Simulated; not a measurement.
# MnBr2: which magnetic order is lowest

Wanted: the moments of MnBr2 and the energy of each order that was tried.

Program: an electronic-structure code. Level of theory: PBEsol with U = 4 eV on Mn d; plane-wave spin-polarised DFT, collinear, default PAW files, self-consistent single point. Results are calculated unless marked as measured.

Report form: the programs' logs are mostly left out.

The database entry behind the starting cell has ideal inner coordinates that were not refined, so it need not match the best structure at ambient conditions.

## Step 1: The starting structure

The structure is trigonal, space group P-3m1 (No. 164). Conventional cell: a = 3.820 Å, b = 3.820 Å, c = 6.190 Å, α = 90.00°, β = 90.00°, γ = 120.00°. Nearest to Mn lie 6 Br at 2.69 Å. Nearest to Br lie 3 Mn at 2.69 Å. Farther neighbours and most contacts between anions are not listed.

As a file:

```cif
data_structure
_symmetry_space_group_name_H-M 'P-3m1'
_symmetry_Int_Tables_number 164
_cell_length_a 3.8200
_cell_length_b 3.8200
_cell_length_c 6.1900
_cell_angle_alpha 90.000
_cell_angle_beta 90.000
_cell_angle_gamma 120.000
_cell_volume 78.23
loop_
_atom_site_label
_atom_site_type_symbol
_atom_site_symmetry_multiplicity
_atom_site_Wyckoff_symbol
_atom_site_fract_x
_atom_site_fract_y
_atom_site_fract_z
_atom_site_occupancy
Mn1 Mn 1 a 0.00000 0.00000 0.00000 1
Br1 Br 2 d 0.33333 0.66667 0.25000 1
```

## Step 2: Run 1 (ferro +)

The density is converged from the given moments; the state reached depends on that start.

All moments start parallel, the simplest order.

input.yaml

```yaml
crystal:
  lattice:
    - [3.82, 0.0, 0.0]
    - [-1.91, 3.3082170425, 0.0]
    - [0.0, 0.0, 6.19]
  atoms:
    - { symbol: Mn, position: [0.0, 0.0, 0.0], spin: 4.5 }
    - { symbol: Br, position: [0.3333333333, 0.6666666667, 0.25] }
    - { symbol: Br, position: [0.6666666667, 0.3333333333, 0.75] }
magnetization:
  spin_polarized: true
kpoints:
  mp_grid: { grid: [8, 8, 6] }
hamiltonian:
  xc: pbesol
  hubbard: { sites: [{ species: Mn, l: d, u_eff: 4.0 }] }
scf:
  occupations: { method: fermi_dirac, width: 0.02 }
checkpoint:
  write: ground.run
  compress: false
  write_wavefunctions: false
  write_every: 100000
```

The run is started by

```
> dft run input.yaml --threads 2 --pin off --max-ram 5120MiB --backend cpu --events-out ev --progress --plain --runs-dir out
```

Wall time 7 s (2 threads of Arm Neoverse V1, shared host); peak memory 0.44 GiB.

Site moment by atom:

| atom | site moment (μB) |
| --- | --- |
| Mn1 | 4.55 |
| Br2 | 0.06 |
| Br3 | 0.06 |

The run ends ferromagnetic, with moments up to 4.55 μB.

## Step 3: Order 2, typed as antiferro q=(0,1/2,0) +−

Wavevectors q are in fractions of the reciprocal vectors of the first cell as typed.

Opposed moments come next; the k mesh has the same density, so that energies compare.

To compare like with like, the orbital state of the lowest run so far is carried over.

This order needs a doubled cell of 6 atoms.

input.yaml

```yaml
crystal:
  lattice:
    - [3.82, 0.0, 0.0]
    - [-3.82, 6.616434085, 0.0]
    - [0.0, 0.0, 6.19]
  atoms:
    - { symbol: Mn, position: [0.0, 0.0, 0.0], spin: 4.5 }
    - { symbol: Mn, position: [0.0, 0.5, 0.0], spin: -4.5 }
    - { symbol: Br, position: [0.3333333333, 0.3333333334, 0.25] }
    - { symbol: Br, position: [0.3333333333, 0.8333333333, 0.25] }
    - { symbol: Br, position: [0.6666666667, 0.1666666666, 0.75] }
    - { symbol: Br, position: [0.6666666667, 0.6666666666, 0.75] }
magnetization:
  spin_polarized: true
kpoints:
  mp_grid: { grid: [8, 4, 6] }
hamiltonian:
  xc: pbesol
  hubbard:
    occupation_matrices:
      a0_more:
        matrix:
          - [0.998, 0.0, 0.0, 0.0, 0.0]
          - [0.0, 0.9976, 0.0, 0.0, -0.0003]
          - [0.0, 0.0, 0.9976, -0.0003, 0.0]
          - [0.0, 0.0, -0.0003, 0.9978, 0.0]
          - [0.0, -0.0003, 0.0, 0.0, 0.9978]
      a0_less:
        matrix:
          - [0.0197, 0.0, 0.0, 0.0, 0.0]
          - [0.0, 0.0717, 0.0, 0.0, 0.0378]
          - [0.0, 0.0, 0.0717, 0.0378, 0.0]
          - [0.0, 0.0, 0.0378, 0.048, 0.0]
          - [0.0, 0.0378, 0.0, 0.0, 0.048]
    sites:
      - { site: 0, l: d, u_eff: 4.0, starting_ns: [{ spin: up, occupation_matrix: a0_more }, { spin: down, occupation_matrix: a0_less }] }
      - { site: 1, l: d, u_eff: 4.0, starting_ns: [{ spin: up, occupation_matrix: a0_less }, { spin: down, occupation_matrix: a0_more }] }
scf:
  occupations: { method: fermi_dirac, width: 0.02 }
  lower_state_search: "off"
checkpoint:
  write: ground.run
  compress: false
  write_wavefunctions: false
  write_every: 100000
output:
  write_density: true
  write_potential: true
  elf: true
  volumetric_format: npy
```

The job ended after 58 s (2 threads; peak memory 0.93 GiB).

Site moment by atom:

| atom | site moment (μB) |
| --- | --- |
| Mn1 | 4.54 |
| Mn2 | -4.54 |
| Br3 | -0.02 |
| Br4 | 0.02 |
| Br5 | 0.02 |
| Br6 | -0.02 |

The run ends antiferromagnetic, with moments up to 4.54 μB, 0.326 meV an atom below the first run in free energy.

## Step 4: Order 3, typed as antiferro q=(0,1/2,1/2) +−

To compare like with like, the orbital state of the lowest run so far is carried over.

The cell is doubled to 6 atoms to hold this order.

This run holds the same structure in another cell (c 6.190 → 7.274 Å, α 90.0 → 58.3°, β 90.0 → 105.2°).

input.yaml

```yaml
crystal:
  lattice:
    - [3.82, 0.0, 0.0]
    - [-3.82, 6.616434085, 0.0]
    - [-1.91, 3.3082170425, 6.19]
  atoms:
    - { symbol: Mn, position: [0.0, 0.0, 0.0], spin: 4.5 }
    - { symbol: Mn, position: [0.0, 0.5, 0.0], spin: -4.5 }
    - { symbol: Br, position: [0.3333333333, 0.2083333333, 0.25] }
    - { symbol: Br, position: [0.3333333333, 0.7083333333, 0.25] }
    - { symbol: Br, position: [0.6666666667, 0.7916666666, 0.75] }
    - { symbol: Br, position: [0.6666666667, 0.2916666666, 0.75] }
magnetization:
  spin_polarized: true
kpoints:
  mp_grid: { grid: [10, 5, 10] }
hamiltonian:
  xc: pbesol
  hubbard:
    occupation_matrices:
      a0_more:
        matrix:
          - [0.998, 0.0, 0.0001, 0.0, 0.0]
          - [0.0, 0.9972, 0.0, 0.0, -0.0003]
          - [0.0001, 0.0, 0.9974, -0.0003, 0.0]
          - [0.0, 0.0, -0.0003, 0.9978, 0.0]
          - [0.0, -0.0003, 0.0, 0.0, 0.9979]
      a0_less:
        matrix:
          - [0.0205, 0.0, -0.0006, -0.0002, 0.0]
          - [0.0, 0.074, 0.0, 0.0, 0.0378]
          - [-0.0006, 0.0, 0.0721, 0.0374, 0.0]
          - [-0.0002, 0.0, 0.0374, 0.0477, 0.0]
          - [0.0, 0.0378, 0.0, 0.0, 0.0477]
    sites:
      - { site: 0, l: d, u_eff: 4.0, starting_ns: [{ spin: up, occupation_matrix: a0_more }, { spin: down, occupation_matrix: a0_less }] }
      - { site: 1, l: d, u_eff: 4.0, starting_ns: [{ spin: up, occupation_matrix: a0_less }, { spin: down, occupation_matrix: a0_more }] }
scf:
  occupations: { method: fermi_dirac, width: 0.02 }
  lower_state_search: "off"
checkpoint:
  write: ground.run
  compress: false
  write_wavefunctions: false
  write_every: 100000
```

Wall time 44 s (2 threads); peak memory 1.4 GiB; 82 s of CPU time.

Site moment by atom:

| atom | site moment (μB) |
| --- | --- |
| Mn1 | 4.54 |
| Mn2 | -4.54 |
| Br3 | -0.02 |
| Br4 | 0.02 |
| Br5 | -0.02 |
| Br6 | 0.02 |

The run ends antiferromagnetic, with moments up to 4.54 μB, 0.265 meV an atom below the first run in free energy.

## Step 5: Order 4, typed as antiferro q=(0,0,1/2) +−

The shells start from the occupation matrices of the lowest run so far, in the hope that the orders share one orbital state.

This order needs a doubled cell of 6 atoms.

This run holds the same structure in another cell (b 7.640 → 3.820 Å, c 7.274 → 12.380 Å, α 58.3 → 90.0°, β 105.2 → 90.0°).

input.yaml, the sections that differ from step 4:

```yaml
crystal:
  lattice:
    - [3.82, 0.0, 0.0]
    - [-1.91, 3.3082170425, 0.0]
    - [0.0, 0.0, 12.38]
  atoms:
    - { symbol: Mn, position: [0.0, 0.0, 0.0], spin: 4.5 }
    - { symbol: Mn, position: [0.0, 0.0, 0.5], spin: -4.5 }
    - { symbol: Br, position: [0.3333333333, 0.6666666667, 0.125] }
    - { symbol: Br, position: [0.3333333333, 0.6666666667, 0.625] }
    - { symbol: Br, position: [0.6666666667, 0.3333333333, 0.375] }
    - { symbol: Br, position: [0.6666666667, 0.3333333333, 0.875] }
kpoints:
  mp_grid: { grid: [8, 8, 3] }
# magnetization, hamiltonian, scf, checkpoint: as in step 4
```

Elapsed: 16 s, on 2 threads; peak memory 0.81 GiB; 32 s of CPU time.

The run ends antiferromagnetic, with moments up to 4.55 μB, 0.361 meV an atom below the first run in free energy.

## Step 6: Start 5: antiferro q=(0,1/2,0) +−

The same order again, its shells started from the orbital state of the lowest run.

input.yaml

```yaml
crystal:
  lattice:
    - [3.82, 0.0, 0.0]
    - [-3.82, 6.616434085, 0.0]
    - [0.0, 0.0, 6.19]
  atoms:
    - { symbol: Mn, position: [0.0, 0.0, 0.0], spin: 4.5 }
    - { symbol: Mn, position: [0.0, 0.5, 0.0], spin: -4.5 }
    - { symbol: Br, position: [0.3333333333, 0.3333333334, 0.25] }
    - { symbol: Br, position: [0.3333333333, 0.8333333333, 0.25] }
    - { symbol: Br, position: [0.6666666667, 0.1666666666, 0.75] }
    - { symbol: Br, position: [0.6666666667, 0.6666666666, 0.75] }
magnetization:
  spin_polarized: true
kpoints:
  mp_grid: { grid: [8, 4, 6] }
hamiltonian:
  xc: pbesol
  hubbard:
    occupation_matrices:
      a0_more:
        matrix:
          - [0.998, 0.0, 0.0, 0.0, 0.0]
          - [0.0, 0.9976, 0.0, 0.0, -0.0003]
          - [0.0, 0.0, 0.9976, -0.0003, 0.0]
          - [0.0, 0.0, -0.0003, 0.9978, 0.0]
          - [0.0, -0.0003, 0.0, 0.0, 0.9978]
      a0_less:
        matrix:
          - [0.0198, 0.0, 0.0, 0.0, 0.0]
          - [0.0, 0.0719, 0.0, 0.0, 0.0379]
          - [0.0, 0.0, 0.0719, 0.0379, 0.0]
          - [0.0, 0.0, 0.0379, 0.0483, 0.0]
          - [0.0, 0.0379, 0.0, 0.0, 0.0483]
    sites:
      - { site: 0, l: d, u_eff: 4.0, starting_ns: [{ spin: up, occupation_matrix: a0_more }, { spin: down, occupation_matrix: a0_less }] }
      - { site: 1, l: d, u_eff: 4.0, starting_ns: [{ spin: up, occupation_matrix: a0_less }, { spin: down, occupation_matrix: a0_more }] }
scf:
  occupations: { method: fermi_dirac, width: 0.02 }
  lower_state_search: "off"
checkpoint:
  write: ground.run
  compress: false
  write_wavefunctions: false
  write_every: 100000
```

Run time: 53 s. Hardware: 2 threads; peak memory 0.94 GiB; 1.8 min of CPU time.

The run ends antiferromagnetic, with moments up to 4.54 μB, 0.326 meV an atom below the first run in free energy.

It ends on the same state as the earlier run of this order.

## Step 7: Start 6: antiferro q=(0,1/2,1/2) +−

The same order again, its shells started from the orbital state of the lowest run.

input.yaml, the sections that differ from step 6:

```yaml
crystal:
  lattice:
    - [3.82, 0.0, 0.0]
    - [-3.82, 6.616434085, 0.0]
    - [-1.91, 3.3082170425, 6.19]
  atoms:
    - { symbol: Mn, position: [0.0, 0.0, 0.0], spin: 4.5 }
    - { symbol: Mn, position: [0.0, 0.5, 0.0], spin: -4.5 }
    - { symbol: Br, position: [0.3333333333, 0.2083333333, 0.25] }
    - { symbol: Br, position: [0.3333333333, 0.7083333333, 0.25] }
    - { symbol: Br, position: [0.6666666667, 0.7916666666, 0.75] }
    - { symbol: Br, position: [0.6666666667, 0.2916666666, 0.75] }
kpoints:
  mp_grid: { grid: [10, 5, 10] }
# magnetization, hamiltonian, scf, checkpoint: as in step 6
```

Run time: 48 s. Hardware: 2 threads; peak memory 1.4 GiB; 89 s of CPU time.

The run ends antiferromagnetic, with moments up to 4.54 μB, 0.265 meV an atom below the first run in free energy.

It ends on the same state as the earlier run of this order.

## Step 8: Start 7: ferro +

The same order again, its shells started from the orbital state of the lowest run.

input.yaml

```yaml
crystal:
  lattice:
    - [3.82, 0.0, 0.0]
    - [-1.91, 3.3082170425, 0.0]
    - [0.0, 0.0, 6.19]
  atoms:
    - { symbol: Mn, position: [0.0, 0.0, 0.0], spin: 4.5 }
    - { symbol: Br, position: [0.3333333333, 0.6666666667, 0.25] }
    - { symbol: Br, position: [0.6666666667, 0.3333333333, 0.75] }
magnetization:
  spin_polarized: true
kpoints:
  mp_grid: { grid: [8, 8, 6] }
hamiltonian:
  xc: pbesol
  hubbard:
    occupation_matrices:
      a0_more:
        matrix:
          - [0.998, 0.0, 0.0, 0.0, 0.0]
          - [0.0, 0.9976, 0.0, 0.0, -0.0003]
          - [0.0, 0.0, 0.9976, -0.0003, 0.0]
          - [0.0, 0.0, -0.0003, 0.9978, 0.0]
          - [0.0, -0.0003, 0.0, 0.0, 0.9978]
      a0_less:
        matrix:
          - [0.0198, 0.0, 0.0, 0.0, 0.0]
          - [0.0, 0.0719, 0.0, 0.0, 0.0379]
          - [0.0, 0.0, 0.0719, 0.0379, 0.0]
          - [0.0, 0.0, 0.0379, 0.0483, 0.0]
          - [0.0, 0.0379, 0.0, 0.0, 0.0483]
    sites:
      - { site: 0, l: d, u_eff: 4.0, starting_ns: [{ spin: up, occupation_matrix: a0_more }, { spin: down, occupation_matrix: a0_less }] }
scf:
  occupations: { method: fermi_dirac, width: 0.02 }
  lower_state_search: "off"
checkpoint:
  write: ground.run
  compress: false
  write_wavefunctions: false
  write_every: 100000
```

Elapsed: 6.7 s, on 2 threads; peak memory 0.43 GiB.

The run ends ferromagnetic, with moments up to 4.55 μB.

It ends on the same state as the earlier run of this order.

## Step 9: Energies of the orders

Lowest of the starts tried; no proof of the ground state. Ranking, by row:

| typed order | final state | order kept | energy over the lowest (meV an atom) | energy (meV a magnetic atom) | largest moment (μB) | net moment (μB a cell) | atoms |
| --- | --- | --- | --- | --- | --- | --- | --- |
| antiferro q=(0,0,1/2) +- | antiferromagnetic | yes | 0 | 0 | 4.547 | 0 | 6 |
| antiferro q=(0,1/2,0) +- | antiferromagnetic | yes | 0.035 | 0.105 | 4.539 | 0 | 6 |
| antiferro q=(0,1/2,1/2) +- | antiferromagnetic | yes | 0.096 | 0.287 | 4.54 | 0 | 6 |
| ferro + | ferromagnetic | yes | 0.361 | 1.083 | 4.549 | 5 | 3 |

## Step 10: Check by the couplings

Couplings from a run on the lowest state (constrained moments), the nearest shells, then any above a tenth of the largest J:

| pair | distance (Å) | mean J (meV) | range within the shell (meV) |
| --- | --- | --- | --- |
| Mn–Mn | 3.82 | -0.0999 | 0 |
| Mn–Mn | 6.19 | -0.0216 | 0 |
| Mn–Mn | 6.62 | -0.0325 | 0 |
| Mn–Mn | 7.27 | -0.0263 | 0 |
| Mn–Mn | 7.64 | -0.0717 | 0 |
| Mn–Mn | 9.06 | -0.0119 | 0.023 |
| Mn–Mn | 9.83 | -7.7e-4 | 0 |
| Mn–Mn | 10.11 | -2.0e-4 | 0 |

With E = −Σ J e·e over ordered pairs, summed pair by pair out to 11.46 Å, the orders cost (meV a magnetic atom):

| typed order | self-consistent | from the couplings |
| --- | --- | --- |
| antiferro q=(0,0,1/2) +- | 0.0 | 0.0 |
| antiferro q=(0,1/2,0) +- | 0.1 | -0.7 |
| antiferro q=(0,1/2,1/2) +- | 0.3 | -0.5 |
| ferro + | 1.1 | 1.0 |

## Step 11: Summary of results

| Property | Result |
| --- | --- |
| lowest state found | antiferromagnetic (typed antiferro q=(0,0,1/2) +−) |
| largest site moment in that state | 4.55 μB |
| net moment a cell in that state | 0 μB |
| next state | antiferromagnetic, 0.105 meV a magnetic atom higher |

Of the runs that finished, the antiferromagnetic state from the start «antiferro q=(0,0,1/2) +−» lies lowest, with moments up to 4.55 μB, 0.10 meV a magnetic atom below the next, another antiferromagnetic state. The two lowest states lie so close that the mesh, the functional or spin–orbit coupling could swap them. The moments on Mn change by no more than 1 % between the orders, so they keep their size. A coupling run on the lowest state with moments reads a negative rotation (-2.1 meV a cell at q = (0.30, 0.30, 0.00) of its cell, a point of a coarse mesh), so another order, collinear or not, may lie lower; for orders in the ranking the self-consistent energies outweigh this reading. The couplings rank the orders otherwise than the self-consistent runs; why was not tested.

Caveats: The k meshes of the cells are not all equivalent, which blurs small differences. Only 4 distinct collinear end states were compared; further patterns, canted and longer-period orders are not in the ranking. The cell is a database entry; whether it is the phase that this substance takes at low temperature was not checked, so the results belong to this structure alone. The program's own search for lower states was off in the run that this rests on.

[Logs and program files are shortened in this print: banners, set-up blocks, solver, clock and traceback lines can be left out without a mark of their own.]

[Logs are printed without paths, hosts, clocks, repeated set-up lines and the standing remarks that a program may print on its own settings, such as how far it seeks lower states.]

[Hosts, paths, dates, database ids (printed as entryN), source tags and the programs' standing remarks are cut or masked in the printed files.]

[Where a cell is said to come from a database of computed structures, the database is the Materials Project.]
